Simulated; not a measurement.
# Zn2SeS: band edges against volume, part 2 of 4

How does the volume move the gap of Zn2SeS? The cell was relaxed beforehand at this level; its volume lies 3.5 % under that of the starting entry.

DFT PBEsol+D4, scalar-relativistic, plane waves, PAW.

So far, gap on the ground-state mesh (eV): step 2 (tight relaxation) 1.49.

**4. Band mesh and path, band mesh 12×12×12, V/V0 1.06**

A mesh of 12×12×12 points at fixed density shows where the extrema lie and feeds the interpolation.

input.yaml

```yaml
crystal:
  lattice:
    - [1.9681066752, 1.1362869187, 6.4338010626]
    - [-1.9681066752, 1.1362869187, 6.4338010626]
    - [0.0, -2.2725738374, 6.4338010626]
  atoms:
    - { symbol: Zn, position: [0.0038177681, 0.0038177681, 0.0038177681] }
    - { symbol: Zn, position: [0.4963618511, 0.4963618511, 0.4963618511] }
    - { symbol: Se, position: [0.6245115956, 0.6245115956, 0.6245115956] }
    - { symbol: S, position: [0.1253077852, 0.1253077852, 0.1253077852] }
kpoints:
  mp_grid: { grid: [9, 9, 9] }
  band_path:
    path:
      - [[0.0, 0.0, 0.0], [-0.5, -0.5, -0.5], [-0.5, -0.18746122, -0.81253878]]
      - [[-0.18746122, 0.18746122, -0.5], [0.0, 0.0, -0.5], [0.0, 0.0, 0.0], [0.0, 0.34373061, -0.34373061]]
      - [[-0.34373061, 0.0, -0.65626939], [-0.5, 0.0, -0.5], [0.0, 0.0, 0.0]]
    npoints: 8
hamiltonian:
  xc: pbesol
  dispersion: d4
scf:
  occupations: { method: gaussian, width: 0.01 }
  n_extra_bands: 10
output:
  eigenvalues: true
  boltztrap: { nscf_kmesh: [12, 12, 12] }
checkpoint:
  read: start.run
  write: ck
  compress: false
  write_wavefunctions: false
  write_every: 100000
```

Started as:

```
$ dft run input.yaml --threads 4 --pin off --max-ram 8192MiB --backend cpu --events-out ev --progress --plain --runs-dir out
```

Numbers of over 12 decimals in the logs are rounded to 6 here.

The program printed:

```text
Warning: checkpoint.read: basis.xc_grid differs: saved 2, current 1 (points along each axis for each point of the dense box; where the key is left out runs that use forces, runs that use the stress, dielectric runs by a finite field, finite-displacement phonons, runs of phonons.displacement_patterns under a GGA or a meta-GGA, phonons by method: dfpt, dielectric runs by the response, runs on support functions, runs on [...]
[...]
Crystal: 4 atoms, lattice volume = 86.329 Å³
Basis set: ecut = 420 eV, 1701 PW (Γ), FFT grids on a1−a3, a2−a3, a3
Bands: 33, of which v1, the nominal top of the filled ones, is band 23 counted from 1 (22 counted from 0)
Symmetry: 6 space group operations
[...]
k-points: 85 of 729 (time reversal used)
[...]
SCF iter   2: F=-12874.525491 eV  HF=-12874.525491 eV  |F-HF|=2.87e-10  |Δ(HF+E_count)|=   2.35e-8  Δρ=4.39e-7  dr2=8.98e-11  ethr=1.00e-12  ⟨swp⟩=5.3  Hψ=9798  notcnv=0
SCF 1 converged in 2 iterations: F = -12874.525491 eV  dr2 = 8.98e-11
[...]
NSCF: frozen V_eff on 59 k-points
[...]
SCF converged after 2 iterations
Free energy (F): -12874.525491 eV
[...]
Internal energy: -12874.525491 eV  (E = F + TS)
E sigma→0 (E₀):  -12874.525491 eV
Fermi energy:    6.780322 eV
[...]
--- Band table (eV; the first three rows and the last of 85) ---
  k-point 0: bands = [... 19 lower, 4.9877, 5.9452, 6.1415, 6.1415, 7.4191, 8.8257, 11.9646, 11.9646, ... 6 higher]
  k-point 1: bands = [... 19 lower, 4.8644, 5.2200, 5.8030, 5.9428, 8.2218, 9.4817, 11.6513, 12.0981, ... 6 higher]
  k-point 2: bands = [... 19 lower, 3.9038, 4.5792, 5.3802, 5.4959, 9.2361, 10.1872, 11.2050, 11.9934, ... 6 higher]
  k-point 84: bands = [... 19 lower, 4.6462, 4.9563, 5.3812, 5.8043, 9.2052, 9.8040, 11.4401, 12.1375, ... 6 higher]
```

Run time: 15 s. Hardware: 4 threads of Arm Neoverse V2, shared host; peak memory 0.55 GiB.

This step gave:

```yaml
free_energy: -12874.5255 eV
gap_on_the_ground_state_mesh: 1.278 eV
direct_gap_on_the_ground_state_mesh: 1.278 eV
```

Electronic bands along the path, in eV, zero at the Fermi level of the run; v1 is the highest filled band, c1 the lowest empty one:

| point | v4 | v3 | v2 | v1 | c1 | c2 | c3 | c4 |
| --- | --- | --- | --- | --- | --- | --- | --- | --- |
| Γ | -1.79 | -0.83 | -0.64 | -0.64 | 0.64 | 2.04 | 5.18 | 5.18 |
| halfway | -1.72 | -1.72 | -0.75 | -0.75 | 1.51 | 2.18 | 5.11 | 5.41 |
| T | -1.64 | -1.64 | -0.87 | -0.87 | 1.91 | 2.41 | 5.47 | 5.66 |
| halfway | -2.75 | -2.59 | -2.12 | -1.71 | 3.34 | 3.65 | 3.97 | 4.46 |
| H2 | -3.87 | -3.50 | -2.57 | -2.28 | 3.32 | 3.39 | 4.85 | 5.59 |
| jump to H0 | -3.87 | -3.50 | -2.57 | -2.28 | 3.32 | 3.39 | 4.85 | 5.59 |
| halfway | -3.72 | -3.49 | -2.66 | -2.40 | 3.96 | 4.37 | 4.64 | 4.97 |
| L | -3.32 | -3.08 | -2.68 | -2.03 | 2.92 | 3.32 | 4.72 | 4.93 |
| halfway | -3.18 | -2.28 | -1.54 | -1.40 | 2.64 | 3.43 | 4.36 | 5.33 |
| Γ | -1.79 | -0.83 | -0.64 | -0.64 | 0.64 | 2.04 | 5.18 | 5.18 |
| halfway | -3.50 | -2.82 | -2.18 | -1.19 | 2.93 | 4.21 | 4.72 | 5.23 |
| S0 | -4.00 | -3.44 | -2.62 | -2.29 | 3.14 | 3.99 | 4.67 | 5.41 |
| jump to S2 | -4.00 | -3.44 | -2.62 | -2.29 | 3.14 | 3.99 | 4.67 | 5.41 |
| halfway | -3.55 | -2.83 | -2.39 | -1.86 | 2.64 | 2.81 | 3.75 | 5.14 |
| F | -3.03 | -2.98 | -1.64 | -1.56 | 1.96 | 2.27 | 2.87 | 5.76 |
| halfway | -3.13 | -2.46 | -1.28 | -1.15 | 2.10 | 3.14 | 4.81 | 5.75 |
| Γ | -1.79 | -0.83 | -0.64 | -0.64 | 0.64 | 2.04 | 5.18 | 5.18 |

On this path the gap is direct, 1.28 eV, with the valence top at Γ and the conduction bottom at Γ.

**5. Effective masses, V/V0 1.06**

Central differences along 13 directions give the curvature at each extremum. Two step lengths are used, which the caption names.

input.yaml, the sections that differ from step 4:

```yaml
kpoints:
  mp_grid: { grid: [9, 9, 9] }
output:
  eigenvalues: true
  eigenstates:
    kpoints:
      - [0.0, 0.0, 0.0]
      - [0.002505871, -0.002505871, 0.0]
      - [0.001446765, 0.001446765, -0.002893531]
      - [0.00819177, 0.00819177, 0.00819177]
      - [0.002794936, -0.000748901, -0.002046035]
      - [0.000748901, -0.002794936, 0.002046035]
      - [0.007564375, 0.004020538, 0.005792456]
      - [-0.004020538, -0.007564375, -0.005792456]
      [... 98 more points cut here ...]
# crystal, hamiltonian, scf, checkpoint: as in step 4
```

The program printed:

```text
[...]
Crystal: 4 atoms, lattice volume = 86.329 Å³
Basis set: ecut = 420 eV, 1701 PW (Γ), FFT grids on a1−a3, a2−a3, a3
Bands: 33, of which v1, the nominal top of the filled ones, is band 23 counted from 1 (22 counted from 0)
Symmetry: 6 space group operations
[...]
k-points: 85 of 729 (time reversal used)
[...]
SCF iter   2: F=-12874.525491 eV  HF=-12874.525491 eV  |F-HF|=2.87e-10  |Δ(HF+E_count)|=   2.35e-8  Δρ=4.39e-7  dr2=8.98e-11  ethr=1.00e-12  ⟨swp⟩=5.3  Hψ=9798  notcnv=0
SCF 1 converged in 2 iterations: F = -12874.525491 eV  dr2 = 8.98e-11
[...]
SCF converged after 2 iterations
Free energy (F): -12874.525491 eV
[...]
Internal energy: -12874.525491 eV  (E = F + TS)
E sigma→0 (E₀):  -12874.525491 eV
Fermi energy:    6.780322 eV
[...]
--- Band table (eV; the first three rows and the last of 85) ---
  k-point 0: bands = [... 19 lower, 4.9877, 5.9452, 6.1415, 6.1415, 7.4191, 8.8257, 11.9646, 11.9646, ... 6 higher]
  k-point 1: bands = [... 19 lower, 4.8644, 5.2200, 5.8030, 5.9428, 8.2218, 9.4817, 11.6513, 12.0981, ... 6 higher]
  k-point 2: bands = [... 19 lower, 3.9038, 4.5792, 5.3802, 5.4959, 9.2361, 10.1872, 11.2050, 11.9934, ... 6 higher]
  k-point 84: bands = [... 19 lower, 4.6462, 4.9563, 5.3812, 5.8043, 9.2052, 9.8040, 11.4401, 12.1375, ... 6 higher]
```

It took 8.7 s on 4 threads; peak memory 0.49 GiB.

This step gave:

```
gap                             : 1.278 eV
least direct gap at the extrema : 1.278 eV
```

Principal masses from central differences at 0.008 and 0.03 1/Å; none where several bands meet, where no mass tensor could be fitted or where the gap at the point is too small for a parabola. Band extrema:

| band | point | k1 | k2 | k3 | valleys in the zone | degeneracy | E - E_VBM (eV) | direct gap there (eV) | m1 (m_e) | m2 (m_e) | m3 (m_e) | DOS mass of one valley (m_e) | conductivity mass (m_e) | non-parabolicity (1/eV) |
| --- | --- | --- | --- | --- | --- | --- | --- | --- | --- | --- | --- | --- | --- | --- |
| conduction | Γ | 0 | 0 | 0 | 1 | 1 | 1.278 | 1.278 | 0.119 | 0.119 | 0.123 | 0.121 | 0.121 | 0.78 |
| valence | Γ | 0 | 0 | 0 | 1 | 2 | 0 | 1.278 | - | - | - | - | - | - |

Cartesian directions of the cell. Directional masses, by row:

| band | point | branch from the edge | offset from the edge (eV) | m along 100 (m_e) | m along 010 (m_e) | m along 001 (m_e) | m along 110 (m_e) | m along 101 (m_e) | m along 011 (m_e) | m along 111 (m_e) |
| --- | --- | --- | --- | --- | --- | --- | --- | --- | --- | --- |
| conduction | Γ | 1 | 0 | 0.119 | 0.119 | 0.123 | 0.119 | 0.121 | 0.121 | 0.121 |
| valence | Γ | 1 | 0 | 0.858 | 0.855 | 1.78 | 0.856 | 1.22 | 2.45 | 0.797 |
| valence | Γ | 2 | 0 | 0.105 | 0.105 | 1.78 | 0.105 | 0.196 | 0.181 | 0.16 |

The band alignment (eV, zero at the valence-band maximum):

|  | energy (eV) |
| --- | --- |
| conduction Γ | 1.28 |
| valence Γ | 0.00 |
| valence Γ | 0.00 |

At V/V0 = 1.06 the gap is 1.28 eV, from Γ to Γ.

**6. Another volume, V/V0 1.03**

The next volume of the series.

The cell differs from the one that the last finished run ended in (a 6.823 → 6.760 Å, b 6.823 → 6.760 Å, c 6.823 → 6.760 Å).

input.yaml

```yaml
crystal:
  lattice:
    - [1.9490665512, 1.125294098, 6.3744529411]
    - [-1.9490665512, 1.125294098, 6.3744529411]
    - [0.0, -2.2505881961, 6.3744529411]
  atoms:
    - { symbol: Zn, position: [0.0040085379, 0.0040085379, 0.0040085379] }
    - { symbol: Zn, position: [0.4961714892, 0.4961714892, 0.4961714892] }
    - { symbol: Se, position: [0.624252156, 0.624252156, 0.624252156] }
    - { symbol: S, position: [0.1255668169, 0.1255668169, 0.1255668169] }
kpoints:
  mp_grid: { grid: [9, 9, 9] }
hamiltonian:
  xc: pbesol
  dispersion: d4
scf:
  occupations: { method: gaussian, width: 0.02 }
output:
  forces: true
  stress: true
  eigenvalues: true
relax:
  adjacent_minimum: "off"
  f_tol: 0.001
  max_steps: 60
  cell: { stress_tol: 0.02, fix: [volume] }
```

The program printed:

```text
[...]
Crystal: 4 atoms, lattice volume = 83.885 Å³
Basis set: ecut = 420 eV, 1701 PW (Γ), FFT grids on a1−a3, a2−a3, a3, exchange–correlation on 54×54×96 points (8 copies of the dense FFT grid, shifted against one another)
Bands: 28, of which v1, the nominal top of the filled ones, is band 23 counted from 1 (22 counted from 0)
Symmetry: 6 space group operations
[...]
--- Relaxed structure (4 steps of the walk, 4 accepted, 1 SCFs on fresh bases) ---
[...]
cell:  # Å, volume = 83.8855 Å³
    - [1.949236, 1.125392, 6.373347]
    - [-1.949236, 1.125392, 6.373347]
    - [0, -2.250784, 6.373347]
  atoms:
    - { symbol: Zn, position: [0.00390683, 0.00390683, 0.00390683] }
    - { symbol: Zn, position: [0.496269, 0.496269, 0.496269] }
    - { symbol: Se, position: [0.624387, 0.624387, 0.624387] }
    - { symbol: S, position: [0.125437, 0.125437, 0.125437] }
[key lines of the parts left out:]
SCF converged after 7 iterations
Free energy (F): -12874.570674 eV
Fermi energy:    7.220987 eV
P = ⅓ Tr σ = -2.0670 GPa (-20.670 kbar)
```

Run time: 22 s. Hardware: 4 threads; peak memory 0.51 GiB.

Little changed from the start: no atom moved by 0.005 Å and no cell edge by 0.1 %.

**7. Bands over the whole zone, band mesh 12×12×12, V/V0 1.03**

input.yaml

```yaml
crystal:
  lattice:
    - [1.9492357077, 1.1253917605, 6.3733466274]
    - [-1.9492357077, 1.1253917605, 6.3733466274]
    - [0.0, -2.2507835211, 6.3733466274]
  atoms:
    - { symbol: Zn, position: [0.003906826, 0.003906826, 0.003906826] }
    - { symbol: Zn, position: [0.4962686228, 0.4962686228, 0.4962686228] }
    - { symbol: Se, position: [0.6243866912, 0.6243866912, 0.6243866912] }
    - { symbol: S, position: [0.12543686, 0.12543686, 0.12543686] }
kpoints:
  mp_grid: { grid: [9, 9, 9] }
  band_path:
    path:
      - [[0.0, 0.0, 0.0], [-0.5, -0.5, -0.5], [-0.5, -0.18745315, -0.81254685]]
      - [[-0.18745315, 0.18745315, -0.5], [0.0, 0.0, -0.5], [0.0, 0.0, 0.0], [0.0, 0.34372658, -0.34372658]]
      - [[-0.34372658, 0.0, -0.65627342], [-0.5, 0.0, -0.5], [0.0, 0.0, 0.0]]
    npoints: 8
hamiltonian:
  xc: pbesol
  dispersion: d4
scf:
  occupations: { method: gaussian, width: 0.01 }
  n_extra_bands: 10
output:
  eigenvalues: true
  boltztrap: { nscf_kmesh: [12, 12, 12] }
checkpoint:
  read: start.run
  write: ck
  compress: false
  write_wavefunctions: false
  write_every: 100000
```

The program printed:

```text
[...]
Crystal: 4 atoms, lattice volume = 83.885 Å³
Basis set: ecut = 420 eV, 1701 PW (Γ), FFT grids on a1−a3, a2−a3, a3
Bands: 33, of which v1, the nominal top of the filled ones, is band 23 counted from 1 (22 counted from 0)
Symmetry: 6 space group operations
[...]
k-points: 85 of 729 (time reversal used)
[...]
--- Band table (eV; the first three rows and the last of 85) ---
  k-point 0: bands = [... 19 lower, 5.3259, 6.3253, 6.5295, 6.5295, 7.9123, 9.2679, 12.3266, 12.3266, ... 6 higher]
  k-point 1: bands = [... 19 lower, 5.1960, 5.5989, 6.1767, 6.3199, 8.7093, 9.9395, 12.0162, 12.4638, ... 6 higher]
  k-point 2: bands = [... 19 lower, 4.2449, 4.8961, 5.7351, 5.8508, 9.7206, 10.6188, 11.5793, 12.4059, ... 6 higher]
  k-point 84: bands = [... 19 lower, 4.9667, 5.2920, 5.7364, 6.1743, 9.6687, 10.3011, 11.8337, 12.5563, ... 6 higher]
[key lines of the parts left out:]
SCF converged after 2 iterations
Free energy (F): -12874.570749 eV
Fermi energy:    7.220925 eV
```

The job ended after 13 s (4 threads; peak memory 0.54 GiB).

**8. Curvature at the band edges, V/V0 1.03**

input.yaml, the sections that differ from step 7:

```yaml
kpoints:
  mp_grid: { grid: [9, 9, 9] }
output:
  eigenvalues: true
  eigenstates:
    kpoints:
      - [0.0, 0.0, 0.0]
      - [0.002481844, -0.002481844, 0.0]
      - [0.001432893, 0.001432893, -0.002865787]
      - [0.008114797, 0.008114797, 0.008114797]
      - [0.002768137, -0.00074172, -0.002026417]
      - [0.00074172, -0.002768137, 0.002026417]
      - [0.007492957, 0.003983099, 0.005738028]
      - [-0.003983099, -0.007492957, -0.005738028]
      [... 98 more points cut here ...]
# crystal, hamiltonian, scf, checkpoint: as in step 7
```

The program printed:

```text
[...]
Crystal: 4 atoms, lattice volume = 83.885 Å³
Basis set: ecut = 420 eV, 1701 PW (Γ), FFT grids on a1−a3, a2−a3, a3
Bands: 33, of which v1, the nominal top of the filled ones, is band 23 counted from 1 (22 counted from 0)
Symmetry: 6 space group operations
[...]
k-points: 85 of 729 (time reversal used)
[...]
--- Band table (eV; the first three rows and the last of 85) ---
  k-point 0: bands = [... 19 lower, 5.3259, 6.3253, 6.5295, 6.5295, 7.9123, 9.2679, 12.3266, 12.3266, ... 6 higher]
  k-point 1: bands = [... 19 lower, 5.1960, 5.5989, 6.1767, 6.3199, 8.7093, 9.9395, 12.0162, 12.4638, ... 6 higher]
  k-point 2: bands = [... 19 lower, 4.2449, 4.8961, 5.7351, 5.8508, 9.7206, 10.6188, 11.5793, 12.4059, ... 6 higher]
  k-point 84: bands = [... 19 lower, 4.9667, 5.2920, 5.7364, 6.1743, 9.6687, 10.3011, 11.8337, 12.5563, ... 6 higher]
[key lines of the parts left out:]
SCF converged after 2 iterations
Free energy (F): -12874.570749 eV
Fermi energy:    7.220925 eV
```

Wall time 8.5 s (4 threads); peak memory 0.48 GiB; 33 s of CPU time.

At V/V0 = 1.03 the gap is 1.38 eV, from Γ to Γ, against 1.28 eV (Γ to Γ) at 1.06.

**9. Another volume, V/V0 0.97**

The next volume of the series.

The cell differs from the one that the last finished run ended in (a 6.759 → 6.626 Å, b 6.759 → 6.626 Å, c 6.759 → 6.626 Å).

input.yaml

```yaml
crystal:
  lattice:
    - [1.9104609787, 1.1030051603, 6.2481928064]
    - [-1.9104609787, 1.1030051603, 6.2481928064]
    - [0.0, -2.2060103207, 6.2481928064]
  atoms:
    - { symbol: Zn, position: [0.0040085379, 0.0040085379, 0.0040085379] }
    - { symbol: Zn, position: [0.4961714892, 0.4961714892, 0.4961714892] }
    - { symbol: Se, position: [0.624252156, 0.624252156, 0.624252156] }
    - { symbol: S, position: [0.1255668169, 0.1255668169, 0.1255668169] }
kpoints:
  mp_grid: { grid: [9, 9, 9] }
hamiltonian:
  xc: pbesol
  dispersion: d4
scf:
  occupations: { method: gaussian, width: 0.02 }
output:
  forces: true
  stress: true
  eigenvalues: true
relax:
  adjacent_minimum: "off"
  f_tol: 0.001
  max_steps: 60
  cell: { stress_tol: 0.02, fix: [volume] }
```

The program printed:

```text
[...]
Crystal: 4 atoms, lattice volume = 78.999 Å³
Basis set: ecut = 420 eV, 1527 PW (Γ), FFT grids on a1−a3, a2−a3, a3, exchange–correlation on 54×54×90 points (8 copies of the dense FFT grid, shifted against one another)
Bands: 28, of which v1, the nominal top of the filled ones, is band 23 counted from 1 (22 counted from 0)
Symmetry: 6 space group operations
[...]
--- Relaxed structure (4 steps of the walk, 4 accepted, 1 SCFs on fresh bases) ---
[...]
cell:  # Å, volume = 78.9990 Å³
    - [1.910314, 1.102921, 6.249152]
    - [-1.910314, 1.102921, 6.249152]
    - [0, -2.205841, 6.249152]
  atoms:
    - { symbol: Zn, position: [0.00412726, 0.00412726, 0.00412726] }
    - { symbol: Zn, position: [0.496053, 0.496053, 0.496053] }
    - { symbol: Se, position: [0.624112, 0.624112, 0.624112] }
    - { symbol: S, position: [0.125707, 0.125707, 0.125707] }
[key lines of the parts left out:]
SCF converged after 8 iterations
Free energy (F): -12874.568813 eV
Fermi energy:    8.186124 eV
P = ⅓ Tr σ = 2.4346 GPa (24.346 kbar)
```

The job ended after 21 s (4 threads; peak memory 0.5 GiB; 82 s of CPU time).

Little changed from the start: no atom moved by 0.005 Å and no cell edge by 0.1 %.

**10. Bands over the whole zone, band mesh 12×12×12, V/V0 0.97**

input.yaml

```yaml
crystal:
  lattice:
    - [1.9103143812, 1.1029205222, 6.2491518159]
    - [-1.9103143812, 1.1029205222, 6.2491518159]
    - [0.0, -2.2058410444, 6.2491518159]
  atoms:
    - { symbol: Zn, position: [0.00412726, 0.00412726, 0.00412726] }
    - { symbol: Zn, position: [0.4960525884, 0.4960525884, 0.4960525884] }
    - { symbol: Se, position: [0.624112378, 0.624112378, 0.624112378] }
    - { symbol: S, position: [0.1257067736, 0.1257067736, 0.1257067736] }
kpoints:
  mp_grid: { grid: [9, 9, 9] }
  band_path:
    path:
      - [[0.0, 0.0, 0.0], [-0.5, -0.5, -0.5], [-0.5, -0.18743277, -0.81256723]]
      - [[-0.18743277, 0.18743277, -0.5], [0.0, 0.0, -0.5], [0.0, 0.0, 0.0], [0.0, 0.34371639, -0.34371639]]
      - [[-0.34371639, 0.0, -0.65628361], [-0.5, 0.0, -0.5], [0.0, 0.0, 0.0]]
    npoints: 8
hamiltonian:
  xc: pbesol
  dispersion: d4
scf:
  occupations: { method: gaussian, width: 0.01 }
  n_extra_bands: 10
output:
  eigenvalues: true
  boltztrap: { nscf_kmesh: [12, 12, 12] }
checkpoint:
  read: start.run
  write: ck
  compress: false
  write_wavefunctions: false
  write_every: 100000
```

The program printed:

```text
[...]
Crystal: 4 atoms, lattice volume = 78.999 Å³
Basis set: ecut = 420 eV, 1527 PW (Γ), FFT grids on a1−a3, a2−a3, a3
Bands: 33, of which v1, the nominal top of the filled ones, is band 23 counted from 1 (22 counted from 0)
Symmetry: 6 space group operations
[...]
k-points: 85 of 729 (time reversal used)
[...]
--- Band table (eV; the first three rows and the last of 85) ---
  k-point 0: bands = [... 19 lower, 6.0704, 7.1608, 7.3831, 7.3831, 8.9890, 10.2351, 13.1115, 13.1115, ... 6 higher]
  k-point 1: bands = [... 19 lower, 5.9256, 6.4309, 6.9982, 7.1485, 9.7732, 10.9368, 12.8084, 13.2599, ... 6 higher]
  k-point 2: bands = [... 19 lower, 4.9989, 5.5927, 6.5153, 6.6302, 10.7628, 11.5464, 12.3987, 13.3145, ... 6 higher]
  k-point 84: bands = [... 19 lower, 5.6719, 6.0307, 6.5177, 6.9875, 10.6694, 11.3813, 12.6933, 13.4644, ... 6 higher]
[key lines of the parts left out:]
SCF converged after 3 iterations
Free energy (F): -12874.568880 eV
Fermi energy:    8.186069 eV
```

Run time: 13 s. Hardware: 4 threads; peak memory 0.54 GiB.

(Part 2 of 4 ends here.)

[Launcher and loader lines and one remark on files are left out of these logs.]

[Logs are printed without paths, hosts, clocks, repeated set-up lines and the standing remarks that a program may print on its own settings, such as how far it seeks lower states.]

[Hosts, paths, dates, database ids (printed as entryN), source tags and the programs' standing remarks are cut or masked in the printed files.]
